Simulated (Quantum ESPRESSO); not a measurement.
**YFe2Si2: orders under volume**

Aim: follow moments and order energies of YFe2Si2 with volume.

Method: PBE; plane waves with GBRV 1.5 PBE potentials, no spin-orbit coupling, in Quantum ESPRESSO 7.5.

**1. Set-up**

It takes space group I4/mmm (No. 139, tetragonal). Conventional cell: a = 3.923 Å, b = 3.923 Å, c = 9.951 Å, α = 90.00°, β = 90.00°, γ = 90.00°. Y has 10 Si at 3.09 to 3.61 Å and 8 Fe at 3.17 Å nearest. Fe has 4 Si at 2.26 Å and 4 Fe at 2.77 Å and 4 Y at 3.17 Å nearest. Si has 4 Fe at 2.26 Å and 5 Si at 2.73 to 3.57 Å and 5 Y at 3.09 to 3.61 Å nearest. Farther neighbours are not listed.

The cell comes from Materials Project 2023-11-01, a database of computed structures, and need not be the stable phase.

**2. Volume 0.92, ferro ++**

All lengths scale alike; the factor is that of the volume. Atoms keep their fractional places. Seeded atoms are those given a starting moment.

pw.in

```
&CONTROL
  calculation = 'scf'
  prefix = 'pwscf'
  outdir = './tmp'
  pseudo_dir = './pseudo'
  disk_io = 'nowf'
  tprnfor = .true.
  tstress = .true.
/
&SYSTEM
  ibrav = 0
  nat = 5
  ntyp = 3
  ecutwfc = 40
  ecutrho = 280
  nbnd = 38
  occupations = 'smearing'
  smearing = 'fd'
  degauss = 0.00367493
  nspin = 2
  starting_magnetization(1) = 0
  starting_magnetization(2) = 0.175
  starting_magnetization(3) = 0
/
&ELECTRONS
  conv_thr = 1d-08
  electron_maxstep = 150
  mixing_beta = 0.3
/
ATOMIC_SPECIES
Y      88.9058 y_pbe_v1.4.uspp.F.UPF
Fe     55.8450 fe_pbe_v1.5.uspp.F.UPF
Si     28.0850 si_pbe_v1.uspp.F.UPF
CELL_PARAMETERS angstrom
  -1.9077329826    1.9077329826    4.8391157048
   1.9077329826   -1.9077329826    4.8391157048
   1.9077329826    1.9077329826   -4.8391157048
ATOMIC_POSITIONS crystal
Y       0.0000000000    0.0000000000    0.0000000000
Fe      0.7500000000    0.2500000000    0.5000000000
Fe      0.2500000000    0.7500000000    0.5000000000
Si      0.6373464200    0.6373464200    0.0000000000
Si      0.3626535800    0.3626535800    0.0000000000
K_POINTS automatic
10 10 10 0 0 0
```

The run is started by

```console
$ OMP_NUM_THREADS=1 mpirun -n 4 pw.x -nk 4 -in pw.in > pw.out
```

The program printed:

```text
Program PWSCF v.7.5 starts

     Message from routine setup:
     using ibrav=0 with symmetry is DISCOURAGED, use correct ibrav instead

     K-points division:     npool     =       4
     Subspace diagonalization in iterative solution of the eigenvalue problem:

     bravais-lattice index     =            0
     lattice parameter (alat)  =      10.4698  a.u.
     unit-cell volume          =     475.3985 (a.u.)^3
     number of atoms/cell      =            5
     number of atomic types    =            3
     number of electrons       =        51.00
     number of Kohn-Sham states=           38
     kinetic-energy cutoff     =      40.0000  Ry
     charge density cutoff     =     280.0000  Ry
     scf convergence threshold =      1.0E-08
     mixing beta               =       0.3000
     number of iterations used =            8  plain     mixing
     Exchange-correlation= SLA  PW   PBE  PBE
                           (   1   4   3   4   0   0   0)

     celldm(1)=  10.469821  celldm(2)=   0.000000  celldm(3)=   0.000000
     celldm(4)=   0.000000  celldm(5)=   0.000000  celldm(6)=   0.000000

     crystal axes: (cart. coord. in units of alat)
               a(1) = (  -0.344332   0.344332   0.873425 )
               a(2) = (   0.344332  -0.344332   0.873425 )
               a(3) = (   0.344332   0.344332  -0.873425 )

     reciprocal axes: (cart. coord. in units 2 pi/alat)
               b(1) = ( -0.000000  1.452088  0.572459 )
               b(2) = (  1.452088 -0.000000  0.572459 )
               b(3) = (  1.452088  1.452088  0.000000 )

     PseudoPot. # 1 for Y  read from file:
     y_pbe_v1.4.uspp.F.UPF
     Pseudo is Ultrasoft + core correction, Zval = 11.0

     PseudoPot. # 2 for Fe read from file:
     fe_pbe_v1.5.uspp.F.UPF
     Pseudo is Ultrasoft + core correction, Zval = 16.0

     PseudoPot. # 3 for Si read from file:
     si_pbe_v1.uspp.F.UPF
     Pseudo is Ultrasoft + core correction, Zval =  4.0

     atomic species   valence    mass     pseudopotential
     Y                11.00    88.90580     Y ( 1.00)
     Fe               16.00    55.84500     Fe( 1.00)
     Si                4.00    28.08500     Si( 1.00)

     Starting magnetic structure
     atomic species   magnetization
     Y               0.000
     Fe              0.175
     Si              0.000

     16 Sym. Ops., with inversion, found

   Cartesian axes

     site n.     atom                  positions (alat units)
         1        Y      tau(   1) = (   0.0000000   0.0000000   0.0000000  )
         2        Fe     tau(   2) = (   0.0000000   0.3443318   0.4367125  )
         3        Fe     tau(   3) = (   0.3443318  -0.0000000   0.4367125  )
         4        Si     tau(   4) = (  -0.0000000   0.0000000   1.1133485  )
         5        Si     tau(   5) = (  -0.0000000  -0.0000000   0.6335014  )

     number of k points=   102  Fermi-Dirac smearing, width (Ry)=  0.0037

     Number of k-points >= 100: set verbosity='high' to print them.

     Dense  grid:    37513 G-vectors     FFT dimensions: (  60,  60,  60)

     Smooth grid:    16297 G-vectors     FFT dimensions: (  45,  45,  45)

     Check: negative core charge=   -0.000025
     Generating pointlists ...
     new r_m :   0.2239 (alat units)  2.3445 (a.u.) for type    1
     new r_m :   0.1636 (alat units)  1.7128 (a.u.) for type    2
     new r_m :   0.1636 (alat units)  1.7128 (a.u.) for type    3

     Initial potential from superposition of free atoms

     starting charge      48.9942, renormalised to      51.0000
     Starting wfcs are   47 randomized atomic wfcs

     Self-consistent Calculation

     iteration #  1     ecut=    40.00 Ry     beta= 0.30
     Davidson diagonalization with overlap
     ethr =  1.00E-02,  avg # of iterations =  3.7

     total energy              =    -612.75803688 Ry
     estimated scf accuracy    <       1.36138711 Ry

     total magnetization       =     2.58 Bohr mag/cell
     absolute magnetization    =     3.26 Bohr mag/cell

     iteration #  2     ecut=    40.00 Ry     beta= 0.30
     Davidson diagonalization with overlap
     ethr =  2.67E-03,  avg # of iterations =  1.8

     total energy              =    -612.77228442 Ry
     estimated scf accuracy    <       0.52848926 Ry

     total magnetization       =     2.18 Bohr mag/cell
     absolute magnetization    =     2.91 Bohr mag/cell

     [... further iterations left out ...]

     iteration # 21     ecut=    40.00 Ry     beta= 0.30
     Davidson diagonalization with overlap
     ethr =  1.29E-10,  avg # of iterations =  4.4

     total energy              =    -612.93134225 Ry
     estimated scf accuracy    <       0.00000003 Ry

     total magnetization       =     0.02 Bohr mag/cell
     absolute magnetization    =     0.03 Bohr mag/cell

     iteration # 22     ecut=    40.00 Ry     beta= 0.30
     Davidson diagonalization with overlap
     ethr =  5.71E-11,  avg # of iterations =  4.6

     Magnetic moment per site  (integrated on atomic sphere of radius R)
     atom   1 (R=0.224)  charge=  8.8579  magn= -0.0002
     atom   2 (R=0.164)  charge= 13.9538  magn=  0.0032
     atom   3 (R=0.164)  charge= 13.9538  magn=  0.0032
     atom   4 (R=0.164)  charge=  1.6296  magn= -0.0001
     atom   5 (R=0.164)  charge=  1.6296  magn= -0.0001

     End of self-consistent calculation

     Number of k-points >= 100: set verbosity='high' to print the bands.

     the Fermi energy is    14.3774 ev

!    total energy              =    -612.93134503 Ry
     estimated scf accuracy    <          7.1E-09 Ry
     smearing contrib. (-TS)   =      -0.00274777 Ry
     internal energy E=F+TS    =    -612.92859726 Ry

     The total energy is F=E-TS. E is the sum of the following terms:
     one-electron contribution =    -373.38400888 Ry
     hartree contribution      =     212.96686177 Ry
     xc contribution           =     -94.97100874 Ry
     ewald contribution        =    -357.54044140 Ry

     total magnetization       =     0.01 Bohr mag/cell
     absolute magnetization    =     0.01 Bohr mag/cell

     convergence has been achieved in  22 iterations

     Forces acting on atoms (cartesian axes, Ry/au):

     atom    1 type  1   force =    -0.00000000    0.00000000   -0.00000000
     atom    2 type  2   force =    -0.00000000    0.00000000    0.00000000
     atom    3 type  2   force =    -0.00000000    0.00000000    0.00000000
     atom    4 type  3   force =     0.00000000    0.00000000   -0.04101610
     atom    5 type  3   force =     0.00000000    0.00000000    0.04101610

     Total force =     0.058006     Total SCF correction =     0.000034

     Computing stress (Cartesian axis) and pressure

          total   stress  (Ry/bohr**3)                   (kbar)     P=      124.38
   0.00106259   0.00000000   0.00000000          156.31        0.00        0.00
   0.00000000   0.00106259   0.00000000            0.00      156.31        0.00
   0.00000000   0.00000000   0.00041139            0.00        0.00       60.52

=------------------------------------------------------------------------------=
   JOB DONE.
=------------------------------------------------------------------------------=
```

Run time: 9.6 min. Hardware: 4 MPI ranks of Arm Neoverse N1, shared host; peak memory 0.77 GiB; 38 min of CPU time.

Spin moment in the atom's sphere by atom:

```tsv
atom	spin moment in the atom's sphere (μB)
Y1	-0.0002
Fe2	0.0032
Fe3	0.0032
Si4	-0.0001
Si5	-0.0001
```

Read from the output:

```yaml
smearing_term_ts: 0.03739 eV
pressure: 12.44 GPa
magnetization: 0.006 μB
absolute_magnetization: 0.008 μB
final_state: non-magnetic
```

**3. Volume 0.92, antiferro +-**

Edit pw.in of step 2 so:

```diff
@@ -12,6 +12,6 @@
   nat = 5
-  ntyp = 3
+  ntyp = 4
   ecutwfc = 40
   ecutrho = 280
-  nbnd = 38
+  nbnd = 35
   occupations = 'smearing'
@@ -22,3 +22,4 @@
   starting_magnetization(2) = 0.175
-  starting_magnetization(3) = 0
+  starting_magnetization(3) = -0.175
+  starting_magnetization(4) = 0
 /
@@ -31,3 +32,4 @@
 Y      88.9058 y_pbe_v1.4.uspp.F.UPF
-Fe     55.8450 fe_pbe_v1.5.uspp.F.UPF
+Fe1    55.8450 fe_pbe_v1.5.uspp.F.UPF
+Fe2    55.8450 fe_pbe_v1.5.uspp.F.UPF
 Si     28.0850 si_pbe_v1.uspp.F.UPF
@@ -39,4 +41,4 @@
 Y       0.0000000000    0.0000000000    0.0000000000
-Fe      0.7500000000    0.2500000000    0.5000000000
-Fe      0.2500000000    0.7500000000    0.5000000000
+Fe1     0.7500000000    0.2500000000    0.5000000000
+Fe2     0.2500000000    0.7500000000    0.5000000000
 Si      0.6373464200    0.6373464200    0.0000000000
```

The program printed:

```text
     [... lines left out ...]
Program PWSCF v.7.5 starts
     [... lines left out ...]
     number of atoms/cell      =            5
     [... lines left out ...]
     number of electrons       =        51.00
     number of Kohn-Sham states=           35
     kinetic-energy cutoff     =      40.0000  Ry
     charge density cutoff     =     280.0000  Ry
     scf convergence threshold =      1.0E-08
     [... lines left out ...]
      8 Sym. Ops. (no inversion) found
     [... lines left out ...]
     number of k points=   102  Fermi-Dirac smearing, width (Ry)=  0.0037
     [... lines left out ...]
     iteration # 18     ecut=    40.00 Ry     beta= 0.30
     [... lines left out ...]
     Magnetic moment per site  (integrated on atomic sphere of radius R)
     atom   1 (R=0.224)  charge=  8.8579  magn= -0.0001
     atom   2 (R=0.164)  charge= 13.9537  magn=  0.0050
     atom   3 (R=0.164)  charge= 13.9537  magn=  0.0057
     atom   4 (R=0.164)  charge=  1.6296  magn= -0.0002
     atom   5 (R=0.164)  charge=  1.6296  magn= -0.0002
     [... lines left out ...]
     the Fermi energy is    14.3774 ev
!    total energy              =    -612.93134501 Ry
     estimated scf accuracy    <          6.0E-09 Ry
     smearing contrib. (-TS)   =      -0.00274800 Ry
     [... lines left out ...]
     total magnetization       =     0.01 Bohr mag/cell
     absolute magnetization    =     0.01 Bohr mag/cell
     convergence has been achieved in  18 iterations
     [... lines left out ...]
     Total force =     0.058019     Total SCF correction =     0.000028
     [... lines left out ...]
          total   stress  (Ry/bohr**3)                   (kbar)     P=      123.57
     [... lines left out ...]
```

Elapsed: 7.2 min, on 4 MPI ranks; peak memory 0.75 GiB.

Spin moment in the atom's sphere by atom:

```tsv
atom	spin moment in the atom's sphere (μB)
Y1	-0.0001
Fe2	0.0050
Fe3	0.0057
Si4	-0.0002
Si5	-0.0002
```

Numbers from this step:

* smearing term TS: 0.03739 eV
* pressure: 12.36 GPa
* magnetization: 0.01 μB
* absolute magnetization: 0.013 μB
* final state: non-magnetic

**4. Volume 0.92, no spin polarisation**

pw.in

```
&CONTROL
  calculation = 'scf'
  prefix = 'pwscf'
  outdir = './tmp'
  pseudo_dir = './pseudo'
  disk_io = 'nowf'
  tprnfor = .true.
  tstress = .true.
/
&SYSTEM
  ibrav = 0
  nat = 5
  ntyp = 3
  ecutwfc = 40
  ecutrho = 280
  nbnd = 35
  occupations = 'smearing'
  smearing = 'fd'
  degauss = 0.00367493
/
&ELECTRONS
  conv_thr = 1d-08
  electron_maxstep = 150
  mixing_beta = 0.3
/
ATOMIC_SPECIES
Y      88.9058 y_pbe_v1.4.uspp.F.UPF
Fe     55.8450 fe_pbe_v1.5.uspp.F.UPF
Si     28.0850 si_pbe_v1.uspp.F.UPF
CELL_PARAMETERS angstrom
  -1.9077329826    1.9077329826    4.8391157048
   1.9077329826   -1.9077329826    4.8391157048
   1.9077329826    1.9077329826   -4.8391157048
ATOMIC_POSITIONS crystal
Y       0.0000000000    0.0000000000    0.0000000000
Fe      0.7500000000    0.2500000000    0.5000000000
Fe      0.2500000000    0.7500000000    0.5000000000
Si      0.6373464200    0.6373464200    0.0000000000
Si      0.3626535800    0.3626535800    0.0000000000
K_POINTS automatic
10 10 10 0 0 0
```

The program printed:

```text
     [... lines left out ...]
Program PWSCF v.7.5 starts
     [... lines left out ...]
     number of atoms/cell      =            5
     [... lines left out ...]
     number of electrons       =        51.00
     number of Kohn-Sham states=           35
     kinetic-energy cutoff     =      40.0000  Ry
     charge density cutoff     =     280.0000  Ry
     scf convergence threshold =      1.0E-08
     [... lines left out ...]
     16 Sym. Ops., with inversion, found
     [... lines left out ...]
     number of k points=   102  Fermi-Dirac smearing, width (Ry)=  0.0037
     [... lines left out ...]
     iteration # 12     ecut=    40.00 Ry     beta= 0.30
     [... lines left out ...]
     the Fermi energy is    14.3775 ev
!    total energy              =    -612.93135078 Ry
     estimated scf accuracy    <          5.1E-09 Ry
     smearing contrib. (-TS)   =      -0.00274790 Ry
     [... lines left out ...]
     convergence has been achieved in  12 iterations
     [... lines left out ...]
     Total force =     0.058012     Total SCF correction =     0.000000
     [... lines left out ...]
          total   stress  (Ry/bohr**3)                   (kbar)     P=      123.46
     [... lines left out ...]
```

The job ended after 2.7 min (4 MPI ranks; peak memory 0.52 GiB).

Read from the output:

| Quantity | Value |
| --- | --- |
| smearing term TS | 0.03739 eV |
| pressure | 12.35 GPa |
| final state | non-magnetic (no spin polarisation) |

**5. Volume 1.04, no spin polarisation**

Edit pw.in of step 4 so:

```diff
@@ -30,5 +30,5 @@
 CELL_PARAMETERS angstrom
-  -1.9077329826    1.9077329826    4.8391157048
-   1.9077329826   -1.9077329826    4.8391157048
-   1.9077329826    1.9077329826   -4.8391157048
+  -1.9873121706    1.9873121706    5.0409746137
+   1.9873121706   -1.9873121706    5.0409746137
+   1.9873121706    1.9873121706   -5.0409746137
 ATOMIC_POSITIONS crystal
```

The program printed:

```text
     [... lines left out ...]
Program PWSCF v.7.5 starts
     [... lines left out ...]
     number of atoms/cell      =            5
     [... lines left out ...]
     number of electrons       =        51.00
     number of Kohn-Sham states=           35
     kinetic-energy cutoff     =      40.0000  Ry
     charge density cutoff     =     280.0000  Ry
     scf convergence threshold =      1.0E-08
     [... lines left out ...]
     16 Sym. Ops., with inversion, found
     [... lines left out ...]
     number of k points=   102  Fermi-Dirac smearing, width (Ry)=  0.0037
     [... lines left out ...]
     iteration # 13     ecut=    40.00 Ry     beta= 0.30
     [... lines left out ...]
     the Fermi energy is    12.4861 ev
!    total energy              =    -612.93831833 Ry
     estimated scf accuracy    <          1.3E-10 Ry
     smearing contrib. (-TS)   =      -0.00314080 Ry
     [... lines left out ...]
     convergence has been achieved in  13 iterations
     [... lines left out ...]
     Total force =     0.002687     Total SCF correction =     0.000008
     [... lines left out ...]
          total   stress  (Ry/bohr**3)                   (kbar)     P=      -71.96
     [... lines left out ...]
```

Elapsed: 3 min, on 4 MPI ranks; peak memory 0.55 GiB; 12 min of CPU time.

This step gave:

| Quantity | Value |
| --- | --- |
| smearing term TS | 0.04273 eV |
| pressure | -7.196 GPa |
| final state | non-magnetic (no spin polarisation) |

**6. The series**

The runs not shown differ from these in the moved quantity alone.

States, by row:

```tsv
volume	ferro ++	antiferro +-	no spin polarisation
0.92	non-magnetic	non-magnetic	non-magnetic
0.96	ferromagnetic	non-magnetic	non-magnetic
1	ferromagnetic	non-magnetic	non-magnetic
1.04	ferromagnetic	non-magnetic	non-magnetic
1.08	ferromagnetic	-	-
```

The largest site moment by volume:

```tsv
volume (factor)	ferro ++ (μB)	antiferro +- (μB)
0.9200	0.00317	0.00570
0.9600	0.198	0.00880
1.0000	0.356	0.00308
1.0400	0.457	0.00136
1.0800	0.544	-
```

Table of energy less that of the parallel start by volume; values in meV a seeded atom:

```tsv
volume (factor)	antiferro +-	no spin polarisation
0.9200	1.5e-4	-0.0391
0.9600	0.144	0.106
1.0000	1.33	1.29
1.0400	3.61	3.57
1.0800	-	-
```

Table of energy over the lowest by volume; values in meV an atom:

```tsv
volume (factor)	ferro ++	antiferro +-	no spin polarisation
0.9200	37.1	37.1	37.1
0.9600	5.04	5.10	5.08
1.0000	0	0.533	0.518
1.0400	16.7	18.1	18.1
1.0800	50.9	-	-
```

**7. Summary of results**

```
moment, parallel start       : 0.00317 to 0.544 μB
states met from these starts : ferromagnetic and non-magnetic
```

The parallel start holds a moment of 0.15 μB or more only at 0.96, 1, 1.04 and 1.08. Some or all runs of the second start lost their moments or typed signs, and their energies are those of the state reached. The largest moment of the start antiferro +- lies between 0.00136 and 0.00880 μB. Dashes mark runs that did not finish or were not started for lack of time.

[Logs and program files are shortened in this print: banners, set-up blocks, solver, clock and traceback lines can be left out without a mark of their own.]

[Logs are printed without paths, hosts, clocks, repeated set-up lines and the standing remarks that a program may print on its own settings, such as how far it seeks lower states.]

[Hosts, paths, dates, database ids (printed as entryN), source tags and the programs' standing remarks are cut or masked in the printed files.]

[Where a cell is said to come from a database of computed structures, the database is the Materials Project.]
